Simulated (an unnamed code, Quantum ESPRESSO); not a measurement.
# CsH (Pm-3m): potentials for phonons, part 2 of 3

Wanted: the same phonon run on CsH (Pm-3m) at several levels.

Quantum ESPRESSO 7.5; DFT LDA, scalar-relativistic, plane waves, PseudoDojo norm-conserving pseudopotentials.

So far. Step 2 (A first look): A gap of 2.3 eV opens on this mesh, so the crystal is taken as an insulator; the start stands at -2.0 GPa. Step 4 (Ground state): The cell stands at -0.0060 GPa, close enough for phonons.

## Step 5: Linear response at Γ

At q = 0 one unit cell holds all displacements; symmetry groups them into irreducible representations that are solved one by one. The response to a field gives ε∞ and the Born charges, which polar modes need.

The input, ph.in:

```
phonons
 &inputph
    prefix='x',
    outdir='./tmp',
    fildyn='g.dyn',
    tr2_ph=1.0d-18,
    epsil=.true.,
 /
0.000000000 0.000000000 0.000000000
```

Command:

```sh
$ OMP_NUM_THREADS=1 mpirun -n 4 ph.x -nk 4 -in ph.in > ph.out
```

The program printed:

```text
[banners, grids, parts of the stress and lines that vanish by symmetry left out]
[banner, memory and clock lines left out]
Program PHONON v.7.5

     ./tmp/x.save/

     IMPORTANT: XC functional enforced from input :
     Exchange-correlation= PW
                           (   1   4   0   0   0   0   0)
     Any further DFT definition will be discarded
     Please, verify this is what you really want

     G-vector sticks info

     Reading collected, re-writing distributed wavefunctions in ./tmp/

     Number and degeneracy of irreps per q-point
       N         xq(1)         xq(2)         xq(3)   N irreps
       1   0.000000000   0.000000000   0.000000000       2
        3   3

     Calculation of q =    0.0000000   0.0000000   0.0000000

     phonons

     bravais-lattice index     =            0
     lattice parameter (alat)  =       6.8721  a.u.
     unit-cell volume          =     324.5391 (a.u.)^3
     number of atoms/cell      =            2
     number of atomic types    =            2
     kinetic-energy cut-off    =      74.0000  Ry
     charge density cut-off    =     296.0000  Ry
     convergence threshold     =      1.0E-18
     beta                      =       0.7000
     number of iterations used =            4
     Exchange-correlation= PW
                           (   1   4   0   0   0   0   0)

     celldm(1)=    6.87209  celldm(2)=    0.00000  celldm(3)=    0.00000
     celldm(4)=    0.00000  celldm(5)=    0.00000  celldm(6)=    0.00000

     crystal axes: (cart. coord. in units of alat)
               a(1) = (  1.0000  0.0000  0.0000 )
               a(2) = (  0.0000  1.0000  0.0000 )
               a(3) = (  0.0000  0.0000  1.0000 )

     reciprocal axes: (cart. coord. in units 2 pi/alat)
               b(1) = (  1.0000  0.0000  0.0000 )
               b(2) = (  0.0000  1.0000  0.0000 )
               b(3) = (  0.0000  0.0000  1.0000 )

     Atoms inside the unit cell:

     Cartesian axes

     site n.  atom      mass           positions (alat units)
        1  Cs    132.9055   tau(    1) = (    0.00000    0.00000    0.00000  )
        2  H       1.0080   tau(    2) = (    0.50000    0.50000    0.50000  )

     Computing dynamical matrix for
                    q = (   0.0000000   0.0000000   0.0000000 )

     49 Sym.Ops. (with q -> -q+G )

     G cutoff =  354.0870  (  28017 G-vectors)     FFT grid: ( 40, 40, 40)
     number of k points=    20
                       cart. coord. in units 2pi/alat
        k(    1) = (   0.0000000   0.0000000   0.0000000), wk =   0.0092593
        k(    2) = (   0.0000000   0.0000000   0.1666667), wk =   0.0555556
        k(    3) = (   0.0000000   0.0000000   0.3333333), wk =   0.0555556
        [... further k-points left out ...]

     PseudoPot. # 1 for Cs read from file:
     ./pseudo/Cs.upf
     Pseudo is Norm-conserving + core correction, Zval =  9.0
     Using radial grid of 2328 points,  8 beta functions with:
                l(1) =   0
                l(2) =   0
                l(3) =   1
                l(4) =   1
                l(5) =   2
                l(6) =   2
                l(7) =   3
                l(8) =   3

     PseudoPot. # 2 for H  read from file:
     ./pseudo/H.upf
     Pseudo is Norm-conserving, Zval =  1.0
     Using radial grid of 1180 points,  3 beta functions with:
                l(1) =   0
                l(2) =   0
                l(3) =   1

     Mode symmetry, O_h (m-3m)  point group:

     Electric field:
     Dielectric constant
     Born effective charges as d Force / d E

     Atomic displacements:
     There are    2 irreducible representations

     Representation     1      3 modes -  To be done

     Representation     2      3 modes -  To be done

     Alpha used in Ewald sum =   2.8000

     Electric Fields Calculation

      thresh= 1.000E-02 alpha_mix =  0.700 |ddv_scf|^2 =  8.500E-08

      thresh= 2.915E-05 alpha_mix =  0.700 |ddv_scf|^2 =  1.059E-08

      thresh= 1.029E-05 alpha_mix =  0.700 |ddv_scf|^2 =  9.656E-11

      thresh= 9.827E-07 alpha_mix =  0.700 |ddv_scf|^2 =  3.664E-12

      thresh= 1.914E-07 alpha_mix =  0.700 |ddv_scf|^2 =  9.932E-15

      thresh= 9.966E-09 alpha_mix =  0.700 |ddv_scf|^2 =  1.587E-17

      thresh= 3.984E-10 alpha_mix =  0.700 |ddv_scf|^2 =  4.607E-19

     End of electric fields calculation

          Dielectric constant in cartesian axis

          (       4.251847388       0.000000000       0.000000000 )
          (       0.000000000       4.251847388       0.000000000 )
          (       0.000000000       0.000000000       4.251847388 )

          Effective charges (d Force / dE) in cartesian axis without acoustic sum rule applied (asr)

           atom    1  Cs    Mean Z*:        1.17112
      Ex  (        1.17112        0.00000        0.00000 )
      Ey  (        0.00000        1.17112        0.00000 )
      Ez  (        0.00000        0.00000        1.17112 )
           atom    2  H     Mean Z*:       -1.17596
      Ex  (       -1.17596        0.00000        0.00000 )
      Ey  (        0.00000       -1.17596        0.00000 )
      Ez  (        0.00000        0.00000       -1.17596 )

          Effective charges Sum: Mean:       -0.00484
             -0.00484        0.00000        0.00000
              0.00000       -0.00484        0.00000
              0.00000        0.00000       -0.00484

          Effective charges (d Force / dE) in cartesian axis with asr applied:
           atom    1  Cs    Mean Z*:        1.17354
      E*x (        1.17354        0.00000        0.00000 )
      E*y (        0.00000        1.17354        0.00000 )
      E*z (        0.00000        0.00000        1.17354 )
           atom    2  H     Mean Z*:       -1.17354
      E*x (       -1.17354        0.00000        0.00000 )
      E*y (        0.00000       -1.17354        0.00000 )
      E*z (        0.00000        0.00000       -1.17354 )

     Representation #   1 modes #   1   2   3

     Self-consistent Calculation

      thresh= 1.000E-02 alpha_mix =  0.700 |ddv_scf|^2 =  5.590E-09

      thresh= 7.477E-06 alpha_mix =  0.700 |ddv_scf|^2 =  1.941E-10

      thresh= 1.393E-06 alpha_mix =  0.700 |ddv_scf|^2 =  1.213E-11

      thresh= 3.483E-07 alpha_mix =  0.700 |ddv_scf|^2 =  7.957E-14

      thresh= 2.821E-08 alpha_mix =  0.700 |ddv_scf|^2 =  4.191E-16

      thresh= 2.047E-09 alpha_mix =  0.700 |ddv_scf|^2 =  7.497E-18

      thresh= 2.738E-10 alpha_mix =  0.700 |ddv_scf|^2 =  5.804E-20

     End of self-consistent calculation

     Convergence has been achieved

     Representation #   2 modes #   4   5   6

     Self-consistent Calculation

      thresh= 1.000E-02 alpha_mix =  0.700 |ddv_scf|^2 =  1.831E-07

      thresh= 4.279E-05 alpha_mix =  0.700 |ddv_scf|^2 =  1.494E-08

      thresh= 1.222E-05 alpha_mix =  0.700 |ddv_scf|^2 =  1.733E-10

      thresh= 1.316E-06 alpha_mix =  0.700 |ddv_scf|^2 =  4.528E-13

      thresh= 6.729E-08 alpha_mix =  0.700 |ddv_scf|^2 =  2.791E-15

      thresh= 5.283E-09 alpha_mix =  0.700 |ddv_scf|^2 =  3.187E-17

      thresh= 5.646E-10 alpha_mix =  0.700 |ddv_scf|^2 =  1.488E-19

     End of self-consistent calculation

     Convergence has been achieved

     Number of q in the star =    1
     List of q in the star:
          1   0.000000000   0.000000000   0.000000000

          Dielectric constant in cartesian axis

          (       4.251847388       0.000000000       0.000000000 )
          (       0.000000000       4.251847388       0.000000000 )
          (       0.000000000       0.000000000       4.251847388 )

          Effective charges (d Force / dE) in cartesian axis without acoustic sum rule applied (asr)

           atom    1  Cs    Mean Z*:        1.17112
      Ex  (        1.17112        0.00000        0.00000 )
      Ey  (        0.00000        1.17112        0.00000 )
      Ez  (        0.00000        0.00000        1.17112 )
           atom    2  H     Mean Z*:       -1.17596
      Ex  (       -1.17596        0.00000        0.00000 )
      Ey  (        0.00000       -1.17596        0.00000 )
      Ez  (        0.00000        0.00000       -1.17596 )

          Effective charges Sum: Mean:       -0.00484
             -0.00484        0.00000        0.00000
              0.00000       -0.00484        0.00000
              0.00000        0.00000       -0.00484

          Effective charges (d Force / dE) in cartesian axis with asr applied:
           atom    1  Cs    Mean Z*:        1.17354
      E*x (        1.17354        0.00000        0.00000 )
      E*y (        0.00000        1.17354        0.00000 )
      E*z (        0.00000        0.00000        1.17354 )
           atom    2  H     Mean Z*:       -1.17354
      E*x (       -1.17354        0.00000        0.00000 )
      E*y (        0.00000       -1.17354        0.00000 )
      E*z (        0.00000        0.00000       -1.17354 )

     Diagonalizing the dynamical matrix

     q = (    0.000000000   0.000000000   0.000000000 )

 **************************************************************************
     freq (    1) =       0.016762 [THz] =       0.559121 [cm-1]
     freq (    2) =       0.016762 [THz] =       0.559121 [cm-1]
     freq (    3) =       0.016762 [THz] =       0.559121 [cm-1]
     freq (    4) =      12.460939 [THz] =     415.652199 [cm-1]
     freq (    5) =      12.460939 [THz] =     415.652199 [cm-1]
     freq (    6) =      12.460939 [THz] =     415.652199 [cm-1]
 **************************************************************************

     Mode symmetry, O_h (m-3m)  point group:

     freq (   1-   3) =          0.6  [cm-1]   --> T_1u G_15  G_4- I
     freq (   4-   6) =        415.7  [cm-1]   --> T_1u G_15  G_4- I
```

Read from the output:

- miss of the charge sum rule: 0.004840 e
- largest acoustic frequency at the zone centre before the sum rule: 0.56 cm⁻¹
- highest optical zone-centre mode (no LO-TO term): 415.6 cm⁻¹
- lowest optical zone-centre mode: 415.6 cm⁻¹
- mean high-frequency dielectric constant: 4.252
- largest Born charge in size (third of the trace): 1.176 e

Born charge (rows field, columns displacement), before the sum rule (e), principal values of the symmetric part by kind of site:

```tsv
atom	atoms with these values	low	middle	high	mean
Cs1	1	1.17	1.17	1.17	1.17
H2	1	-1.18	-1.18	-1.18	-1.18
```

In full for H2:

```
-1.18  0.00  0.00
 0.00 -1.18  0.00
 0.00  0.00 -1.18
```

High-frequency dielectric tensor:

```
4.25 0.00 0.00
0.00 4.25 0.00
0.00 0.00 4.25
```

The acoustic modes at Γ come out as far as 0.6 cm⁻¹ from zero, where they should vanish, a small numerical error; the Born charges miss their sum rule by 0.0048 e, which is good.

## Step 6: Zone-centre analysis

A rigid shift of the crystal must cost nothing, but grids and finite bases break this; the acoustic sum rule is imposed before the matrix is diagonalised again. With Born charges the intensities follow, and the static dielectric tensor.

The input, dynmat.in:

```
 &input
    fildyn='g.dyn',
    asr='simple',
    fileig='dynmat.eig',
    lperm=.true.,
 /
```

Command:

```sh
$ dynmat.x -in dynmat.in > dynmat.out
```

The program printed:

```text
[banner, memory and clock lines left out]
Program DYNMAT v.7.5

     Reading Dynamical Matrix from file g.dyn
     ...Force constants read
     ...epsilon and Z* read
     A direction for q was not specified:TO-LO splitting will be absent

     Polarizability (A^3 units)
     multiply by 0.479858 for Clausius-Mossotti correction
        12.444880    0.000000    0.000000
         0.000000   12.444880    0.000000
         0.000000    0.000000   12.444880

     IR activities are in (D/A)^2/amu units

# mode   [cm-1]    [THz]      IR
    1     -0.00   -0.0000    0.0000
    2     -0.00   -0.0000    0.0000
    3      0.00    0.0000    0.0000
    4    415.64   12.4606   31.7604
    5    415.64   12.4606   31.7604
    6    415.64   12.4606   31.7604

Electronic dielectric permittivity tensor (relative, adimensional)
         4.251847    0.000000    0.000000
         0.000000    4.251847    0.000000
         0.000000    0.000000    4.251847

 ... with zone-center polar mode contributions
        12.405055   -0.000000   -0.000000
        -0.000000   12.405055    0.000000
        -0.000000    0.000000   12.405055
```

Read from the output:

| Item | Value |
| --- | --- |
| mean static dielectric constant | 12.41 |

Unit eigenvectors of the mass-weighted matrix after the sum rule; no LO-TO term. Modes at Γ, with each element's share of the kinetic energy:

```tsv
mode	frequency (cm⁻¹)	symmetry	Cs %	H %
1	0.0	acoustic	99	1
2	0.0	acoustic	99	1
3	0.0	acoustic	99	1
4	415.6	T1u	1	99
5	415.6	T1u	1	99
6	415.6	T1u	1	99
```

Displacements in mode 5 (415.6 cm⁻¹), the largest set to 1:
```
Cs1  0.00  0.00 -0.01
H2   0.00  0.00  1.00
```

Degenerate modes summed, no LO-TO term. Infrared lines, with heights relative to the strongest:

```tsv
position (cm⁻¹)	lines merged	label	IR intensity, relative
416	3	T1u	100
```

Static dielectric tensor (ions relaxed, fixed cell):

```
12.41  0.00  0.00
 0.00 12.41  0.00
 0.00  0.00 12.41
```

The rule moves no optical mode by more than 0.1 cm⁻¹.

## Step 7: Modes along a direction of q (1 0 0)

A longitudinal polar mode sets up a macroscopic field that stiffens it; the term hangs on the direction from which q goes to zero.

The input, dynmat.in:

```
 &input
    fildyn='g.dyn',
    asr='simple',
    fileig='dynmat.eig',
    q(1)=1.0,
    q(2)=0.0,
    q(3)=0.0,
 /
```

Command:

```sh
$ dynmat.x -in dynmat.in > dynmat.out
```

The program printed:

```text
[banner, memory and clock lines left out]
Program DYNMAT v.7.5

     Reading Dynamical Matrix from file g.dyn
     ...Force constants read
     ...epsilon and Z* read

     Polarizability (A^3 units)
     multiply by 0.479858 for Clausius-Mossotti correction
        12.444880    0.000000    0.000000
         0.000000   12.444880    0.000000
         0.000000    0.000000   12.444880

     IR activities are in (D/A)^2/amu units

# mode   [cm-1]    [THz]      IR
    1     -0.00   -0.0000    0.0000
    2     -0.00   -0.0000    0.0000
    3      0.00    0.0000    0.0000
    4    415.64   12.4606   31.7604
    5    415.64   12.4606   31.7604
    6    709.95   21.2839   31.7604
```

Read from the output:

```yaml
highest_mode_moved_by_the_lo_to_term: 710.0 cm⁻¹
```

Zone-centre frequencies as printed; negative means imaginary. Modes:

```tsv
mode	frequency (cm⁻¹)
1	0
2	0
3	0
4	415.6
5	415.6
6	710
```

The field moves one mode, from 416 to 710 cm⁻¹; the others stay.

## Step 8: Relaxation, LDA, GBRV ultrasoft

Each level has its own equilibrium cell, and frequencies belong to that cell.

The potential files change with the level, under the same file names as before.

This step: DFT LDA, scalar-relativistic, plane waves, GBRV ultrasoft pseudopotentials (Quantum ESPRESSO 7.5).

The input, relax.in:

```
 &control
    calculation='vc-relax',
    prefix='x',
    outdir='./tmp',
    pseudo_dir='./pseudo',
    tprnfor=.true.,
    tstress=.true.,
    forc_conv_thr=2.0d-05,
    etot_conv_thr=1.0d-07,
    nstep=40,
 /
 &system
    ibrav=0,
    nat=2,
    ntyp=2,
    ecutwfc=40.0,
    ecutrho=240.0,
    occupations='fixed',
    nbnd=7,
 /
 &electrons
    conv_thr=1.0d-11,
    mixing_beta=0.7,
    electron_maxstep=100,
 /
 &ions
 /
 &cell
    press_conv_thr=0.1,
 /
ATOMIC_SPECIES
 Cs    132.9055  Cs.upf
 H       1.0080  H.upf
CELL_PARAMETERS angstrom
     3.636554819    0.000000000    0.000000000
     0.000000000    3.636554819    0.000000000
     0.000000000    0.000000000    3.636554819
ATOMIC_POSITIONS crystal
 Cs     0.000000000   0.000000000   0.000000000
 H      0.500000000   0.500000000   0.500000000
K_POINTS automatic
 6 6 6 0 0 0
```

Command:

```sh
$ OMP_NUM_THREADS=1 mpirun -n 4 pw.x -nk 4 -in relax.in > relax.out
```

The program printed:

```text
[banners, grids, parts of the stress and lines that vanish by symmetry left out]
[banner, memory and clock lines left out]
Program PWSCF v.7.5

[...]
kinetic-energy cutoff     =      40.0000  Ry
     charge density cutoff     =     240.0000  Ry
     scf convergence threshold =      1.0E-11
[...]
energy convergence thresh.=      1.0E-07
     force convergence thresh. =      2.0E-05
     press convergence thresh. =      1.0E-01
     Exchange-correlation=  SLA  PZ   NOGX NOGC
                           (   1   1   0   0   0   0   0)
[...]
48 Sym. Ops., with inversion, found
[...]
number of k points=    20
[...]
End of self-consistent calculation
[...]
highest occupied, lowest unoccupied level (ev):     5.3524    7.7810
!    total energy              =     -64.21356954 Ry
[...]
convergence has been achieved in  10 iterations
[...]
kinetic-energy cutoff     =      40.0000  Ry
     charge density cutoff     =     240.0000  Ry
     scf convergence threshold =      1.0E-13
[...]
press convergence thresh. =      1.0E-01
     Exchange-correlation=  SLA  PZ   NOGX NOGC
                           (   1   1   0   0   0   0   0)
[...]
48 Sym. Ops., with inversion, found
[...]
number of k points=    20
[...]
End of self-consistent calculation
[...]
highest occupied, lowest unoccupied level (ev):     5.3966    7.8228
!    total energy              =     -64.21357489 Ry
[...]
convergence has been achieved in  11 iterations
[...]
atom    1 type  1   force =     0.00000000    0.00000000    0.00000000
     atom    2 type  2   force =     0.00000000    0.00000000    0.00000000
     Total force =     0.000000     Total SCF correction =     0.000000
[...]
total   stress  (Ry/bohr**3)                   (kbar)     P=        0.00
[...]
XML data file, charge density, pseudopotentials, collected wavefunctions
```

Step by step:

```tsv
step	energy less that of the first step (eV)	largest force (eV/Å)	pressure (GPa)	volume (Å³)
1	0.0000	0.0000	-0.10	48.09
2	0.0000	0.0000	-0.09	48.07
3	0.0000	0.0000	-0.08	48.03
4	-0.0001	0.0000	-0.06	47.97
5	-0.0001	0.0000	-0.02	47.89
6	-0.0001	0.0000	0.00	47.83
7	-0.0001	0.0000	0.00	47.83
8	-0.0001	0.0000	0.00	47.83
```

```tsv
conventional cell, symmetrised	before	after	change
a (Å)	3.637	3.630	-0.2 %
b (Å)	3.637	3.630	-0.2 %
c (Å)	3.637	3.630	-0.2 %
volume (Å³/atom)	24.05	23.92	-0.5 %
```

The relaxed structure:

```xyz
2
Lattice="3.6300 0.0000 0.0000 0.0000 3.6300 0.0000 0.0000 0.0000 3.6300" Properties=species:S:1:pos:R:3 pbc="T T T"
Cs    0.0000    0.0000    0.0000
H     1.8150    1.8150    1.8150
```

Numbers from this step:

- volume per atom: 23.92 Å³
- pressure: 0 GPa
- gap on the k-mesh: 2.426 eV

The volume changes by -0.5 % from the cell with which this run began.

## Step 9: Self-consistent run for the response, LDA, GBRV ultrasoft

The input, scf.in:

```
 &control
    calculation='scf',
    prefix='x',
    outdir='./tmp',
    pseudo_dir='./pseudo',
    tprnfor=.true.,
    tstress=.true.,
 /
 &system
    ibrav=0,
    nat=2,
    ntyp=2,
    ecutwfc=40.0,
    ecutrho=240.0,
    occupations='fixed',
    nbnd=7,
 /
 &electrons
    conv_thr=1.0d-12,
    mixing_beta=0.7,
    electron_maxstep=100,
 /
ATOMIC_SPECIES
 Cs    132.9055  Cs.upf
 H       1.0080  H.upf
CELL_PARAMETERS angstrom
     3.630032771    0.000000000    0.000000000
     0.000000000    3.630032771    0.000000000
     0.000000000    0.000000000    3.630032771
ATOMIC_POSITIONS crystal
 Cs     0.000000000   0.000000000   0.000000000
 H      0.500000000   0.500000000   0.500000000
K_POINTS automatic
 6 6 6 0 0 0
```

Command:

```sh
$ OMP_NUM_THREADS=1 mpirun -n 4 pw.x -nk 4 -in scf.in > scf.out
```

The program printed:

```text
[banners, grids, parts of the stress and lines that vanish by symmetry left out]
[banner, memory and clock lines left out]
Program PWSCF v.7.5

[...]
kinetic-energy cutoff     =      40.0000  Ry
     charge density cutoff     =     240.0000  Ry
     scf convergence threshold =      1.0E-12
[...]
Exchange-correlation=  SLA  PZ   NOGX NOGC
                           (   1   1   0   0   0   0   0)
[...]
48 Sym. Ops., with inversion, found
[...]
number of k points=    20
[...]
End of self-consistent calculation
[...]
highest occupied, lowest unoccupied level (ev):     5.3966    7.8228
!    total energy              =     -64.21357489 Ry
[...]
convergence has been achieved in  11 iterations
[...]
atom    1 type  1   force =     0.00000000    0.00000000    0.00000000
     atom    2 type  2   force =     0.00000000    0.00000000    0.00000000
     Total force =     0.000000     Total SCF correction =     0.000000
[...]
total   stress  (Ry/bohr**3)                   (kbar)     P=        0.00
[...]
XML data file, charge density, pseudopotentials, collected wavefunctions
```

(Part 2 of 3 ends here.)

[Host names and launcher messages were left out of these logs when they were recorded.]

[Logs are printed without paths, hosts, clocks, repeated set-up lines and the standing remarks that a program may print on its own settings, such as how far it seeks lower states.]

[Hosts, paths, dates, database ids (printed as entryN), source tags and the programs' standing remarks are cut or masked in the printed files.]
